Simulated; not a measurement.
# Tl_Zn in ZnO (P6_3mc), charge 0, part 2 of 2

How does the lattice of ZnO (P6_3mc) respond to Tl_Zn at charge 0, and which states lie at the filling edge? The model is a cell of 72 host atoms with 1 Zn taken out and 1 Tl put in.

Plane-wave PAW DFT, r2SCAN; relaxation and single points of a defect supercell.

So far: The structure; Relaxation, r2SCAN.

## Step 3: Single point

Level of this step: plane-wave PAW DFT, r2SCAN; single point of a neutral defect supercell on the structure relaxed with r2SCAN; PAW set soft_1.

Defect states can disperse in a cell of this size, so the energy is taken again at a 2×2×2 shifted mesh, on the relaxed structure. This run also reports how far each state near the gap is spread, and the spin density at the nuclei.

The sampling is now a 2×2×2 shifted mesh.

File q0_M1.point/input.yaml:

```yaml
crystal:
  checkpoint: "../q0_M1.relax.run"
  host: checkpoint
basis:
  ecutwfc: 500
  xc_grid: 2
hamiltonian:
  xc: r2scan
  pseudopotentials: { kind: paw, paw: { folder: soft_1 } }
kpoints:
  mp_grid: { grid: [2, 2, 2], shift: [0.5, 0.5, 0.5] }
magnetization:
  spin_polarized: true
  initial_magnetization: 1
  spin_locking: { lock_magnetization: hard }
scf:
  occupations: { method: fermi_dirac, width: 0.01 }
  max_iter: 60
output:
  forces: true
  eigenvalues: true
  charged_corrections:
    epsilon: [5.3, 5.3, 5.34]
    static_epsilon: [10.07, 10.07, 10.93]
    defect_position: [0.444444, 0.555556, 0.500209]
  eigenstates: { localisation: true }
  populations: true
  efg: {}
checkpoint:
  read: "../q0_M1.relax.run"
  write: "../q0_M1.point.run"
  compress: false
  write_wavefunctions: false
  write_every: 100000
```

Started as:

```console
$ dft run input.yaml --threads 4 --pin off --max-ram 15073MiB --backend cpu --events-out ev --progress --plain --runs-dir out
```

Numbers of over 12 decimals in the logs are rounded to 6 here.

The log of the run:

```text
[...]
crystal.checkpoint: the structure is that of <dir>, a `relax` run, at its step 6: its result, under r2scan at a charge of 0 e; 72 atoms read, 0 with a starting moment; crystal.structure_sha256 for this input is
Tl: output.efg is read without spin–orbit coupling, which moves field gradients at and beside such atoms by some per cent and up to a factor of two; PAW files take it under magnetization.noncollinear and magnetization.spin_orbit
[...]
Crystal: 72 atoms, lattice volume = 850.248 Å³
Basis set: ecut = 500 eV, 21561 PW (Γ), exchange–correlation on 144×144×160 points (8 copies of the dense FFT grid, shifted against one another)
Bands: 397, of which v1, the nominal top of the filled ones, is band 325 counted from 1 (324 counted from 0)
Symmetry: 1 space group operations
[...]
k-points: 4 of 8 (time reversal used)
[...]
Stability of the state it starts from, as read at its close in the collinear treatment: not read, because the mixer in use, unlike msr1, does not test its closes by its own steps (another_mixer); its run was given moments
Starting moments: Σ|m| = 1 μB on 72 of 72 sites; this step starts from the density that it was given
[...]
SCF iter  10: F=-148349.287103 eV  HF=-148349.287103 eV  |F-HF|=5.12e-9  |Δ(HF+E_count)|=   4.03e-8  Δρ=2.06e-6 (↑2.05e-6 ↓2.06e-6)  dr2=9.09e-8  dr2_τ=1.18e-9  dr2_m=4.86e-10  M=1.000 μB ∫|m|=1.114 μB  ethr=1.54e-11  ⟨swp⟩=4.5  Hψ=9382  notcnv=0
SCF 1 converged in 10 iterations: F = -148349.287103 eV  dr2 = 9.09e-8
[...]
this state was not tested for a lower state beside it, because the mixer in use, unlike msr1, does not test its closes by its own steps (another_mixer; see scf.mixing.algorithm and scf.lower_state_search)
SCF converged after 10 iterations
Magnetization: 1.0000 μB (325.0000 up, 324.0000 down)
Absolute magnetization: 1.1047 μB (∫|ρ↑−ρ↓|, with the PAW one-centre terms)
[...]
Per-site moments (μB) at R_I (Å): [(0.000310183, 0.808958), (0.000613155, 0.808977), (0.00510073, 0.810264), [... 69 left out ...]
Free energy (F): -148349.287103 eV
[...]
Internal energy: -148349.287103 eV  (E = F + TS)
E sigma→0 (E₀):  -148349.287103 eV
Fermi energy:    8.551070 (↑ 8.997949, ↓ 7.874254) eV
[...]
--- Forces (eV/Å), atoms counted from 1 ---
  atom   1  Zn    -0.01400806    -0.00113426     0.00334681
  atom   2  Zn     0.00509002    -0.01210998     0.00850029
  [... 3 atoms left out ...]
  atom   6  Zn    -0.00997164    -0.04978876     0.01414795
  [... 4 atoms left out ...]
  atom  11  O      0.10529334     0.09656544     0.02281646
  [... 18 atoms left out ...]
  atom  30  Zn     0.01970154    -0.04424717     0.01187635
  [... 4 atoms left out ...]
  atom  35  O     -0.09011733     0.04957679     0.02352426
  atom  36  O      0.00078421    -0.00144844     0.01428175
  [... 1 atom left out ...]
  atom  38  Tl     0.00880656    -0.00432121    -0.00434717
  [... 1 atom left out ...]
  atom  40  O      0.00242504     0.00254727    -0.10779274
  [... 2 atoms left out ...]
  atom  43  O     -0.02773693    -0.13557598     0.02470784
  [... 18 atoms left out ...]
  atom  62  Zn     0.04676666     0.00531405     0.01246806
  [... 7 atoms left out ...]
  atom  70  Zn     0.03889442     0.03293265     0.01447074
  [... 2 atoms left out ...]
  max |Σ_I F_I| component: 2.71e-2 eV/Å
--- PAW observables at the nuclei: V_zz in 10²¹ V/m², potentials from the cell's mean, atoms counted from 1 ---
  [... 10 lines on atoms farther from the defect left out ...]
  atom   6  Zn V_zz =    -1.488784   η = 0.1810   by run symmetry: allowed
            electrostatic potential = -3946.159173 V   contact ρ = 169866.134435 e/Å³   contact ρ_s (e/Å³): all electrons +0.086213, valence +0.088142
  [... 8 lines on atoms farther from the defect left out ...]
  atom  11  O  V_zz =    +0.709050   η = 0.3661   by run symmetry: allowed
[...]
atom  30  Zn V_zz =    -1.400289   η = 0.1910   by run symmetry: allowed
[...]
atom  35  O  V_zz =    +0.723368   η = 0.3250   by run symmetry: allowed
[...]
atom  36  O  V_zz =    -0.968980   η = 0.0256   by run symmetry: allowed
[...]
atom  38  Tl V_zz =    +2.321088   η = 0.2889   by run symmetry: allowed
[...]
atom  40  O  V_zz =    +0.127664   η = 0.1544   by run symmetry: allowed
[...]
atom  43  O  V_zz =    +0.709773   η = 0.3597   by run symmetry: allowed
[...]
atom  62  Zn V_zz =    -1.399905   η = 0.1996   by run symmetry: allowed
[...]
atom  70  Zn V_zz =    -1.483478   η = 0.1814   by run symmetry: allowed
[...]
--- Band table (eV; the first three rows and the last of 8) ---
[...]
[... further k-points left out ...]
--- Löwdin populations: 72 sites ---
  site symbol       q [e]    m [muB]
     0     Zn     10.5161     0.0012
     1     Zn     10.5166     0.0012
  [... 3 atoms left out ...]
     5     Zn     10.5082     0.0059
  [... 4 atoms left out ...]
    10      O      7.1298     0.1162
  [... 18 atoms left out ...]
    29     Zn     10.5087     0.0061
  [... 4 atoms left out ...]
    34      O      7.1308     0.1106
    35      O      7.2967     0.0071
  [... 1 atom left out ...]
    37     Tl     12.5763     0.2792
  [... 1 atom left out ...]
    39      O      7.1404     0.1293
  [... 2 atoms left out ...]
    42      O      7.1299     0.1158
  [... 18 atoms left out ...]
    61     Zn     10.5087     0.0061
  [... 7 atoms left out ...]
    69     Zn     10.5082     0.0059
  [... 2 atoms left out ...]
  spilling = 0.008950 (of n_electrons = 649.000000)
```

It took 6.9 min on 4 threads of Arm Neoverse V2, shared host; peak memory 8.3 GiB.

Reading the cycles: dr2 is the Hartree energy of the density residual (eV), the measure of convergence; HF is the Harris–Foulkes estimate of the energy, which meets the free energy F at convergence.

Under r2SCAN at a 2×2×2 shifted mesh the largest force component on this structure is 0.14 eV/Å, so it isn't at rest in these settings.

From eigenstates.tsv, first k-point; energies on the run's zero. The participation number counts the atoms that a state is spread over, of 72; bands count from 0.

```csv
spin,band,energy (eV),occupation,participation,largest share on,share
down,318,6.702,1.00,58.9,O63,0.03
down,319,6.717,1.00,51.3,O12,0.04
down,320,6.731,1.00,59.0,O44,0.03
down,321,6.766,1.00,56.3,O51,0.04
down,322,6.880,1.00,61.3,O51,0.03
down,323,6.959,1.00,61.5,O27,0.03
down,324,8.940,0.00,9.8,Tl38,0.23
down,325,9.989,0.00,62.9,Tl38,0.04
down,326,10.623,0.00,59.7,Zn29,0.03
down,327,10.795,0.00,59.5,Zn34,0.03
down,328,11.209,0.00,56.6,O55,0.03
up,319,6.700,1.00,49.6,O44,0.04
up,320,6.717,1.00,56.8,O44,0.04
up,321,6.740,1.00,57.2,O51,0.04
up,322,6.862,1.00,59.9,O51,0.03
up,323,6.938,1.00,60.7,O28,0.03
up,324,8.434,1.00,8.0,Tl38,0.26
up,325,9.930,0.00,67.6,Tl38,0.03
up,326,10.600,0.00,59.7,Zn29,0.03
up,327,10.761,0.00,58.8,Zn34,0.03
up,328,11.174,0.00,57.1,O55,0.03
up,329,11.528,0.00,58.1,O63,0.03
```

Under r2SCAN at the first k-point of a 2×2×2 shifted mesh, the highest filled state is spin up, spread over 8 of 72 atoms, and the lowest empty one, 0.51 eV above it, is spin down, spread over 10 of 72 atoms.

Valence electrons by atom (Löwdin), nearest atoms first, with the excess over far atoms of the same element, which can also hold differences between inequivalent host sites (the log counts sites from 0):

```csv
atom,distance from the centre (Å),electrons,excess
Tl38,0.05,12.576,-
O35,2.22,7.131,-0.187
O11,2.24,7.130,-0.188
O43,2.25,7.130,-0.188
O40,2.36,7.140,-0.177
O36,3.25,7.297,-0.021
Zn30,3.27,10.509,-0.009
Zn62,3.27,10.509,-0.009
```

The largest moments in the atoms' spheres: O40 0.13, O11 0.11, O43 0.11, O35 0.11, Tl38 0.08, O51 0.01 μB.

Isotropic hyperfine couplings from the contact spin densities (Fermi contact term with core polarisation, no dipolar part), the largest:

```csv
atom,isotope,distance from the centre (Å),contact spin density (e/Å³),A (MHz)
Tl38,205Tl,0.05,158,61525.6
O40,17O,2.36,1.13,-101.5
O11,17O,2.24,0.971,-87.2
O43,17O,2.25,0.971,-87.2
O35,17O,2.22,0.959,-86.1
O59,17O,4.98,0.0892,-8.0
O27,17O,4.98,0.0891,-8.0
O51,17O,4.98,0.0878,-7.9
O16,17O,3.79,0.0812,-7.3
O48,17O,3.79,0.0810,-7.3
```

From the caveats of place-levels on the r2SCAN run of this state at a 2×2×2 shifted mesh, each cut to its opening words:

- charge 0 (1 μB): its displacements don't fall off away from the defect: farther atoms stand 0.024 Å off the host's places
- charge 0 (1 μB): flagged: stability check not made

## Step 4: Outcome

| Quantity | Value |
| --- | --- |
| charge | 0 |
| total moment | 1.00 μB, locked in the input |
| energy gained in the first finished relaxation of this state as set up | 2.89 eV, from the randomly displaced start |
| largest displacement from the ideal sites | 0.38 Å |
| neighbours of Tl38 | O 2.25, O 2.25, O 2.25, O 2.30, Zn 3.26, Zn 3.26, Zn 3.26, Zn 3.27, Zn 3.27, Zn 3.27, Zn 3.27, Zn 3.28, Zn 3.28, O 3.30 Å |
| move of Tl38 off its site | 0.06 Å |
| highest filled state at the first k-point | spin up, spread over 8 of 72 atoms |
| lowest empty state at the first k-point | 0.51 eV above it, spin down, spread over 10 of 72 atoms |
| largest moment in an atom's sphere | 0.13 μB on O40; 1 other comes within a tenth of that |
| largest contact hyperfine coupling | 61526 MHz (205Tl, Tl38) |

**Reading.** At charge 0 the cell relaxes by 2.89 eV from its start (a figure that depends in part on that start) in its first finished relaxation; after the last one (r2SCAN) atoms stand up to 0.38 Å from the ideal sites; at the first k-point the highest filled state is spread over 8 of 72 atoms and the lowest empty one lies 0.51 eV above it. place-levels (r2SCAN) holds charge 0 at 1 μB, and puts (+1/0) at 1.37 eV and (0/−1) at 1.57 eV above the valence top, with a gap of 1.23 eV. The energy fell by 2.891 eV from the randomly displaced start; against the sites as typed, O40 ends farthest off, by 0.38 Å, once the mean shift is taken out. What this leaves open: r2SCAN makes the gap too small and tends to spread out bound carriers; spin–orbit coupling, which can matter with heavy atoms, is left out; force components of up to 0.14 eV/Å remain in a run at the final settings.

[Logs are printed without paths, hosts, clocks, repeated set-up lines and the standing remarks that a program may print on its own settings, such as how far it seeks lower states.]

[Hosts, paths, dates, database ids (printed as entryN), source tags and the programs' standing remarks are cut or masked in the printed files.]

[A defect's name tells the site on which it was built; relaxed atoms can leave that site.]

[For some hosts the program warned that the k-mesh of the response run may be too coarse for force constants and the static dielectric constant; such warnings are not shown here.]
